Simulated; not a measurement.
# LaBiS2O (P4/nmm): a band-gap study from r2SCAN to G0W0 at the band limit, part 3 of 3

The study climbs from cheap functionals to G0W0 on LaBiS2O (P4/nmm) and then asks what each convergence step is worth.

Density functionals, hybrids, G0W0, plane waves, PAW. Known limits of the many-body steps: not at the basis limit; f levels unsure; mesh may overstate the screening; no spin-orbit coupling; coarse k mesh.

So far. Step 9 (G0W0, 4×4×2 mesh, 955 empty bands, screening to 150 eV …): Against the run with 4×4×2 mesh, 443 empty bands, screening to 90 eV, PAW set soft_1 files, the gap moves by +0.08 eV. Step 10 (G0W0@r2SCAN, 2×2×1 mesh, 443 empty bands, screening to …): Against the run with 4×4×2 mesh, 443 empty bands, screening to 90 eV, PAW set soft_1 files, the gap moves by −0.33 eV, while the start moved by −0.08 eV.

In doubt: masses and optical values from hybrid runs of this build are listed as unsure (step 11), which bears on the screening that GW takes from such a start.

**11. G0W0@HSE06, 4×4×2 mesh, 443 empty bands, screening to 90 eV, PAW set soft_1 files**

The same correction from a different start measures what one shot leaves open.

This step: G0W0 on HSE06, plane waves, PAW; PAW set soft_1.

input.yaml

```yaml
crystal:
  lattice:
    - [4.0646, 0.0, 0.0]
    - [0.0, 4.0646, 0.0]
    - [0.0, 0.0, 13.8614]
  atoms:
    - { symbol: La, position: [0.5, 0.0, 0.589244592] }
    - { symbol: La, position: [0.0, 0.5, 0.410755408] }
    - { symbol: Bi, position: [0.0, 0.5, 0.8700583546] }
    - { symbol: Bi, position: [0.5, 0.0, 0.1299416454] }
    - { symbol: S, position: [0.5, 0.0, 0.8884344053] }
    - { symbol: S, position: [0.0, 0.5, 0.1115655947] }
    - { symbol: S, position: [0.0, 0.5, 0.6909732264] }
    - { symbol: S, position: [0.5, 0.0, 0.3090267736] }
    - { symbol: O, position: [0.0, 0.0, 0.5] }
    - { symbol: O, position: [0.5, 0.5, 0.5] }
kpoints:
  mp_grid: { grid: [4, 4, 2] }
hamiltonian:
  xc: hse06
  pseudopotentials: { kind: paw, paw: { folder: soft_1 } }
scf:
  occupations: { method: fixed }
gw:
  n_empty_bands: 443
  ecut_chi: 90
  qp_bands: [v3, c3]
  qp_kpoints: band_edges
  screening: { model: contour_deformation }
```

Run with:

```
$ dft run input.yaml --threads 24 --pin off --max-ram 82944MiB --backend cuda --events-out ev --progress --plain --runs-dir out --devices 1 --max-vram 78GiB
```

Numbers of over 12 decimals in the logs are rounded to 6 here.

Output:

```text
GPUs: using 1 of 1 available (devices: 1).
[...]
Crystal: 10 atoms, lattice volume = 229.004 Å³
Basis set: ecut = 420 eV, 4479 PW (Γ)
Bands: 54, of which v1, the nominal top of the filled ones, is band 44 counted from 1 (43 counted from 0)
Symmetry: 16 space group operations
[...]
k-points: 12 of 32
[...]
0    47     12.2841    -9.3811    -3.7982   -13.4321  0.7733    12.5388    12.5369  root
     1    42      7.1122   -19.4509     2.2370   -17.3765  0.7538     7.2743     7.2748  root
     1    43      7.1858   -20.1968     2.8635   -17.4933  0.7473     7.3452     7.3458  root
[...]
7    44      7.0076   -18.1320     1.7979   -16.4394  0.7560     7.1127     7.1130  root
     7    45      9.7151   -10.1739    -3.2448   -13.5705  0.7769     9.8674     9.8668  root
     7    46      9.9473   -10.6622    -3.2223   -14.0574  0.7713    10.1210    10.1202  root
     7    47     11.9256    -8.8261    -3.7458   -12.7601  0.7792    12.1146    12.1137  root
```

Run time: 37 s. Hardware: 1 × NVIDIA GB200 (shared by 2 runs) with 24 threads of Arm Neoverse V2, shared host; peak memory 2.6 GiB; 92 s of CPU time.

This step gave:

```yaml
bands_summed: 487
rpa_eps_infinity_on_this_mesh_eigenvalues: 5.573, 15.42, 15.42
plane_waves_in_the_screening_matrix: 433
g0w0_gap_on_the_mesh: 1.398 eV
k_of_the_valence_top: 0, -0.5, 0
k_of_the_conduction_bottom: 0, -0.5, 0
starting_gap_on_the_mesh: 1.363 eV
least_direct_g0w0_gap_on_the_computed_points: 1.398 eV
```

Against the run with 4×4×2 mesh, 443 empty bands, screening to 90 eV, PAW set soft_1 files on r2SCAN, the gap moves by +0.09 eV, while the start moved by +0.23 eV.

**12. G0W0@r2SCAN, 4×4×2 mesh, 443 empty bands, screening to 90 eV, plasmon pole, PAW set soft_1 files**

A plasmon pole stands in for the full frequency dependence of the screening; this run shows what that costs in accuracy.

This step: G0W0 on r2SCAN, plane waves, PAW; PAW set soft_1.

Changes to input.yaml since step 11:

```diff
@@ -19,3 +19,3 @@
 hamiltonian:
-  xc: hse06
+  xc: r2scan
   pseudopotentials: { kind: paw, paw: { folder: soft_1 } }
@@ -28,2 +28,2 @@
   qp_kpoints: band_edges
-  screening: { model: contour_deformation }
+  screening: { model: godby_needs }
```

Output:

```text
GPUs: using 1 of 1 available (devices: 1).
[...]
Crystal: 10 atoms, lattice volume = 229.004 Å³
Basis set: ecut = 500 eV, 5867 PW (Γ), exchange–correlation on 120×120×432 points (64 copies of the dense FFT grid, shifted against one another)
Bands: 54, of which v1, the nominal top of the filled ones, is band 44 counted from 1 (43 counted from 0)
Symmetry: 16 space group operations
[...]
k-points: 12 of 32
[...]
1    42      7.4744   -19.6385     2.4386   -17.1724  0.7786     7.4468     7.4468  root
     1    43      7.6498   -20.5530     3.1358   -17.3468  0.7703     7.5794     7.5795  root
[...]
7    44      7.3263   -18.4908     2.0617   -16.3753  0.7828     7.2724     7.2725  root
     7    45      9.6345   -10.3792    -3.2328   -13.8518  0.8053     9.8746     9.8742  root
     7    46      9.8575   -10.8925    -3.2136   -14.3874  0.8020    10.1392    10.1388  root
     7    47     11.7214    -9.4205    -3.9371   -13.8334  0.8035    12.1986    12.1972  root
[key lines of the parts left out:]
SCF converged after 9 iterations
```

Run time: 8.9 s. Hardware: 1 × NVIDIA GB200 (shared by 2 runs) with 24 threads; peak memory 2.9 GiB; 59 s of CPU time.

This step gave:

```
bands summed                                 : 487
plasmon-pole fit frequency                   : 23.02 eV
RPA ε∞ on this mesh (eigenvalues)            : 6.363, 19.38, 19.38
plane waves in the screening matrix          : 433
G0W0 gap on the mesh                         : 1.284 eV
k of the valence top                         : 0, -0.5, 0
k of the conduction bottom                   : 0, -0.5, 0
starting gap on the mesh                     : 1.137 eV
least direct G0W0 gap on the computed points : 1.284 eV
```

Against the run with 4×4×2 mesh, 443 empty bands, screening to 90 eV, PAW set soft_1 files, the gap moves by −0.019 eV.

**13. The ladder**

Times are wall times on 1 × NVIDIA GB200 (shared by 2 runs) with 24 threads of Arm Neoverse V2, shared host, good to a factor of about two. G0W0 rows are gaps on the mesh, lowered by the amount that the mesh misses the start's edges, a rough step that assumes the same correction there.

| level | gap (eV) | least direct gap (eV) | time |
| --- | --- | --- | --- |
| r2SCAN | 1.11 | 1.13 | 4 s |
| r2SCAN+SOC | 0.57 | 0.57 | 3.2 s |
| HSE06 | 1.34 | 1.36 | 12 s |
| G0W0@r2SCAN (156 empty bands) | 1.18 | - | 4.3 s |
| G0W0@r2SCAN (443 empty bands) | 1.27 | - | 8.2 s |
| G0W0@r2SCAN (955 empty bands) | 1.35 | - | 36 s |
| G0W0@r2SCAN (443 empty bands, 2×2×1) | 0.97 | - | 2.9 s |
| G0W0@HSE06 (443 empty bands) | 1.37 | - | 37 s |
| G0W0@r2SCAN (443 empty bands, plasmon pole) | 1.26 | - | 8.9 s |

**14. Adding up the best estimate**

| term | eV | running total (eV) |
| --- | --- | --- |
| G0W0 on the mesh, top rung | 1.382 | 1.382 |
| to the limit, by a line in one over the bands through the two top rungs | +0.075 | 1.457 |
| band edges off the mesh | −0.029 | 1.428 |
| spin-orbit change, from r2SCAN | −0.543 | 0.885 |

Changes that are not added in, each against a run with equal bands and cutoff:

| change | eV |
| --- | --- |
| the coarser 2×2×1 mesh (change of the correction alone) | −0.26 |
| start HSE06 | +0.09 |
| plasmon pole in place of full frequency | −0.02 |

**15. Outcome**

```
r2SCAN gap                                        : 1.11 eV, indirect (only 18 meV under the direct gap)
HSE06                                             : 1.34 eV
G0W0, top rung on the mesh                        : 1.38 eV
best estimate, G0W0@r2SCAN with spin-orbit change : 0.89 eV
GW settings of the top rung                       : 4×4×2 mesh, 955 empty bands, screening to 150 eV, PAW set soft_1 files
known limits                                      : one-shot GW, static lattice; f levels unsure; coarse k mesh
```

What this shows: The best estimate for G0W0@r2SCAN is 0.89 eV, direct by r2SCAN+SOC, against 0.57 eV at the start (both with spin-orbit coupling). The pair of rungs below gives a limit −0.09 eV away. Of the changes left open the largest, −0.26 eV, comes from the coarser 2×2×1 mesh (change of the correction alone). Among the functionals HSE06 comes nearest: −0.09 eV from the estimate without its spin-orbit term (1.43 eV). The RPA ε∞ on the GW mesh averages 15.0 against 11.5 from perturbation theory, which takes a denser mesh of its own: the GW mesh overstates the screening, which tends to leave the correction low. A spin-orbit term this large, taken from DFT and added afterwards, is rough: it also changes the screening and the orbitals that GW builds on. All runs took 2.3 min, 70 % of it in G0W0. The 4×4×2 mesh is coarse for this cell (its supercell is 16 Å along the shortest edge). The RPA ε∞ on it, from the r2SCAN start, is 6.35 and 19.34; such meshes misread the long-range screening, most where the gap is narrow. Empty 4f levels lie among the conduction bands. Their place in the start is unsure; it enters the screening, and the edge itself where they lie low.

[Paths, hosts, dates, memory and timing lines, banners, echoed tables and standing remarks are left out of the program output.]

[Logs are printed without paths, hosts, clocks, repeated set-up lines and the standing remarks that a program may print on its own settings, such as how far it seeks lower states.]

[Runs of the session that timed out or met a known fault of the program may be left out.]

[Cells called generated may have been cut or substituted from an entry of the Crystallography Open Database or the Materials Project.]

[Hosts, paths, dates, database ids (printed as entryN), source tags and the programs' standing remarks are cut or masked in the printed files.]
